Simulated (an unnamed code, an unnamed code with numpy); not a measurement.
# Carriers in SnO2, part 2 of 2

Wanted: the gap, valleys, effective masses and constant-relaxation-time transport of SnO2.

unnamed code; DFT PBEsol, scalar-relativistic, plane waves, PAW; PAW set soft_1.

So far, gap on the ground-state mesh (eV): step 2 (a first look on a coarse mesh) 1.78; step 3 (relaxing cell and atoms, k-mesh 6×6×6, smearing width 0.02 eV) 1.99; step 6 (k-mesh 6×6×6, smearing width 0.01 eV, other band count) 1.99.

## Step 7: Transport from the interpolated bands

Boltzmann transport with one relaxation time: doping only moves the chemical potential, and τ drops out of the Seebeck and Hall coefficients.

This step: DFT PBEsol, scalar-relativistic, plane waves, PAW; PAW set soft_1 (unnamed code with numpy post-processing).

This step gave:

```yaml
hole_density_of_states_mass_at_300_k: 16.7 m_e, all valleys
electron_density_of_states_mass_at_300_k: 0.318 m_e, all valleys; rough where light
gap_used: 1.992 eV
```

Rigid bands, constant relaxation time; rows that the mesh does not resolve are left out; x, y and z agree. Transport, by row, the first 40 of 47 rows:

```tsv
T (K)	doping (cm^-3, + holes)	mu - E_VBM (eV)	S x (uV/K)	sigma/tau x (1/(Ω m s))	kappa_e/tau x (W/(m K s))	S² sigma/tau x (W/(m K² s))	R_H, B along z (cm³/C)	Lorenz number (1e-8 V²/K²)	conductivity mass (m_e)	minority/majority carriers	mean S with tau ~ 1/DOS (uV/K)
300	-1.00e21	2.846	-11.7	5.16e19	3.79e14	7.02e9	-0.00624	2.45	0.546	2.70e-48	-1.2
300	-3.00e20	2.425	-24.7	1.99e19	1.44e14	1.22e10	-0.0208	2.41	0.425	1.00e-40	-11.7
300	-1.00e20	2.213	-48.7	7.34e18	5.17e13	1.74e10	-0.0625	2.35	0.384	1.10e-36	-21.8
300	-3.00e19	2.092	-96	2.37e18	1.55e13	2.19e10	-0.209	2.18	0.356	4.10e-34	-65.6
300	-1.00e19	2.031	-163.4	8.26e17	4.96e12	2.21e10	-0.625	2	0.341	1.30e-32	-125.7
300	-3.00e18	1.987	-255.3	2.53e17	1.44e12	1.65e10	-2.08	1.9	0.334	2.40e-31	-212.2
300	-1.00e18	1.954	-346.3	8.49e16	4.75e11	1.02e10	-6.23	1.86	0.332	2.50e-30	-301.1
300	-1.00e17	1.893	-543	8.52e15	4.72e10	2.51e9	-62.3	1.85	0.331	2.70e-28	-496.9
300	1.00e17	0.252	1042	6.60e14	2.35e9	7.16e8	42.6	1.19	4.27	2.70e-28	1022
300	1.00e18	0.1925	843.2	6.60e15	2.35e10	4.69e9	4.26	1.19	4.27	2.70e-30	823.4
300	3.00e18	0.1641	748.5	1.98e16	7.04e10	1.11e10	1.42	1.19	4.27	3.00e-31	728.8
300	1.00e19	0.1329	644.8	6.60e16	2.35e11	2.74e10	0.426	1.19	4.27	2.70e-32	625.1
300	3.00e19	0.1044	550.1	1.98e17	7.04e11	5.99e10	0.142	1.19	4.27	3.00e-33	530.5
300	1.00e20	0.073	446.4	6.59e17	2.35e12	1.31e11	0.0425	1.19	4.27	2.60e-34	427.2
300	3.00e20	0.0436	351.7	1.97e18	7.04e12	2.44e11	0.0141	1.19	4.28	2.80e-35	333.8
300	1.00e21	0.009	248	6.52e18	2.35e13	4.01e11	0.00417	1.2	4.32	2.20e-36	233.6
600	-1.00e21	2.841	-23.8	5.15e19	7.46e14	2.92e10	-0.00624	2.41	0.547	6.10e-24	-3.1
600	-3.00e20	2.419	-49	1.97e19	2.74e14	4.73e10	-0.0208	2.31	0.429	7.10e-20	-22.9
600	-1.00e20	2.203	-92.9	7.24e18	9.45e13	6.25e10	-0.0625	2.18	0.389	1.40e-17	-52.5
600	-3.00e19	2.069	-165.3	2.30e18	2.77e13	6.28e10	-0.209	2.01	0.368	6.30e-16	-119.8
600	-1.00e19	1.988	-247.9	7.86e17	9.06e12	4.83e10	-0.627	1.92	0.358	8.90e-15	-199.8
600	-3.00e18	1.917	-346.9	2.38e17	2.69e12	2.87e10	-2.09	1.88	0.355	1.20e-13	-297.3
600	-1.00e18	1.858	-440.2	7.97e16	8.94e11	1.54e10	-6.26	1.87	0.354	1.10e-12	-390.1
600	-1.00e17	1.738	-638	7.98e15	8.93e10	3.25e9	-62.6	1.86	0.353	1.10e-10	-587.7
600	1.00e17	0.5537	1078	5.28e14	2.61e9	6.14e8	43.7	0.823	5.33	1.10e-10	1075
600	1.00e18	0.4347	879.5	5.28e15	2.61e10	4.09e9	4.37	0.823	5.33	1.10e-12	876.6
600	3.00e18	0.3779	784.8	1.58e16	7.83e10	9.77e9	1.46	0.823	5.33	1.30e-13	781.9
600	1.00e19	0.3156	681.1	5.28e16	2.61e11	2.45e10	0.437	0.823	5.33	1.10e-14	678.2
600	3.00e19	0.2587	586.4	1.58e17	7.83e11	5.45e10	0.146	0.824	5.34	1.30e-15	583.5
600	1.00e20	0.1961	482.5	5.27e17	2.61e12	1.23e11	0.0437	0.826	5.34	1.10e-16	479.7
600	3.00e20	0.1384	387.5	1.58e18	7.85e12	2.37e11	0.0146	0.831	5.37	1.20e-17	385
600	1.00e21	0.0731	282.7	5.17e18	2.63e13	4.13e11	0.00436	0.849	5.45	1.00e-18	281
900	-3.00e20	2.409	-72.1	1.94e19	3.85e14	1.01e11	-0.0209	2.21	0.436	7.90e-13	-35.2
900	-1.00e20	2.184	-129.7	7.08e18	1.31e14	1.19e11	-0.0627	2.05	0.398	4.30e-11	-81.6
900	-3.00e19	2.031	-213.7	2.22e18	3.87e13	1.02e11	-0.209	1.93	0.38	1.00e-9	-161
900	-1.00e19	1.927	-301.5	7.54e17	1.28e13	6.85e10	-0.628	1.88	0.374	1.20e-8	-247.2
900	-3.00e18	1.827	-402.7	2.28e17	3.82e12	3.69e10	-2.09	1.86	0.371	1.40e-7	-347.8
900	-1.00e18	1.74	-496.6	7.60e16	1.27e12	1.88e10	-6.28	1.86	0.371	1.30e-6	-441.5
900	-1.00e17	1.56	-694.6	7.61e15	1.27e11	3.67e9	-62.8	1.86	0.37	1.30e-4	-639.4
900	1.00e17	0.8687	1095	4.27e14	9.33e9	5.11e8	41.9	2.43	6.6	1.30e-4	-
```

Mean of the diagonal. Seebeck coefficient against p-type doping:

```tsv
p-type doping (cm^-3)	300 K (μV/K)	600 K (μV/K)	900 K (μV/K)
1.0e17	1042	1078	1095
1.0e18	843	880	902
3.0e18	748	785	808
1.0e19	645	681	704
3.0e19	550	586	609
1.0e20	446	482	505
3.0e20	352	388	410
1.0e21	248	283	306
```

The density of states has structure finer than the step of the table below, so its rows give means over 0.2 eV, whole bins alone (the curve runs from -1.5 to 3.48 eV). Peaks (eV: height): -0.94: 15.7, -0.60: 33.8, -0.36: 22.3, -0.26: 21.5, -0.14: 27.8.

Table of density of states by energy, zero at the valence-band maximum; means over each step:

```tsv
energy (eV)	density of states (states/eV/cell)
-1.4	5.20
-1.2	5.60
-1.0	10.4
-0.8	12.3
-0.6	22.0
-0.4	18.4
-0.2	18.4
0.0	8.68
0.2	0
0.4	0
0.6	0
0.8	0
1.0	0
1.2	0
1.4	0
1.6	0
1.8	0
2.0	0.0272
2.2	0.125
2.4	0.197
2.6	0.281
2.8	0.375
3.0	0.484
3.2	0.631
```

Settings: bands on 8×8×8 points, 216 star functions (5 a point), sums on 60×60×60; no shift of the gap.

The thermal density-of-states mass of electrons, 0.32 mₑ, agrees with 0.32 mₑ from the curvature and the valley count.

## Step 8: Outcome

```yaml
gap: 1.992 eV, direct
valence_band_maximum: Γ
conduction_band_minimum: Γ
electron_masses_m: 0.324, 0.324, 0.324
hole_masses_along_100_from_the_top_branch_down_m: 15, 15, 1.34
hole_masses_along_111_from_the_top_branch_down_m: 4.14, 4.14, 2.51
seebeck_coefficient_at_300_k_n_type_1e19_cm_minus3_x_y_z: -163, -163, -163 µV/K
seebeck_coefficient_at_300_k_p_type_1e19_cm_minus3_x_y_z: 645, 645, 645 µV/K
```

In words: SnO2 has a direct gap of 1.99 eV at this level, from Γ to Γ, with conductivity masses of 0.32 mₑ (from the curvature) for electrons and 4.3 mₑ (thermal average) for holes. The conduction valley is nearly isotropic. The valence top is 3-fold degenerate, so holes have several branches whose masses depend on direction. Spin–orbit coupling, left out here, would split a branch off, which lowers the hole density of states and the p-type Seebeck coefficient. At 1e20 cm⁻³ and 300 K the power factor over τ is larger for holes, by a factor of 7.5; equal relaxation times are assumed, which favours heavy bands. Between 1e17 and 1e18 cm⁻³ the Seebeck coefficient of holes falls by 198 µV/K, the (k/e) ln 10 = 198 µV/K a decade of a non-degenerate gas. At 300 K and 1e18 cm⁻³ the holes give a Lorenz number of 1.19e-8 V²/K², against 1.86e-8 for one parabolic band: bands that are flat along one direction or narrow against kT pull it down (1.49e-8 in two dimensions). Holes this heavy tend to trap themselves as small polarons, for which band transport fails. Semilocal functionals usually give gaps that are too small, and light masses that are too light along with them. Spin–orbit coupling is left out, which can shift and split bands of the heavier elements. The PAW files were made for PBE, whichever functional acts on the valence electrons.

Measured cost of this study's runs, whether or not they are used above (unnamed code, SnO2, 12 atoms, cutoff 600 eV), all on 4 threads of Arm Neoverse V2, shared host:

| run | level | k-mesh | dense mesh | runs | wall time |
| --- | --- | --- | --- | --- | --- |
| SCF | PBEsol | 4×4×4 | – | 1 | 2.9 s |
| cell relaxation | PBEsol | 6×6×6 | – | 2 | 11 to 27 s each |
| SCF, dense-mesh levels and bands, from a saved state | PBEsol | 6×6×6 | 8×8×8 | 1 | 17 s |
| SCF and states at listed k-points, from a saved state | PBEsol | 6×6×6 | – | 1 | 29 s |
| relaxation of atoms and states at listed k-points | PBEsol | 4×4×4 | – | 6 | 8.4 to 16 s each |
| DFPT phonons | PBEsol | 6×6×6 | – | 1 | 5.1 min |
| SCF | r2SCAN | 6×6×6 | – | 1 | 10 s |
| SCF, dense-mesh levels and bands, from a saved state | r2SCAN | 6×6×6 | 8×8×8 | 1 | 24 s |
| SCF and states at listed k-points, from a saved state | r2SCAN | 6×6×6 | – | 1 | 41 s |

Each time is that of one step. Some steps read the files of earlier runs, which need not all be listed here.

[Launcher and loader lines and one remark on files are left out of these logs.]

[Logs are printed without paths, hosts, clocks, repeated set-up lines and the standing remarks that a program may print on its own settings, such as how far it seeks lower states.]

[Hosts, paths, dates, database ids (printed as entryN), source tags and the programs' standing remarks are cut or masked in the printed files.]
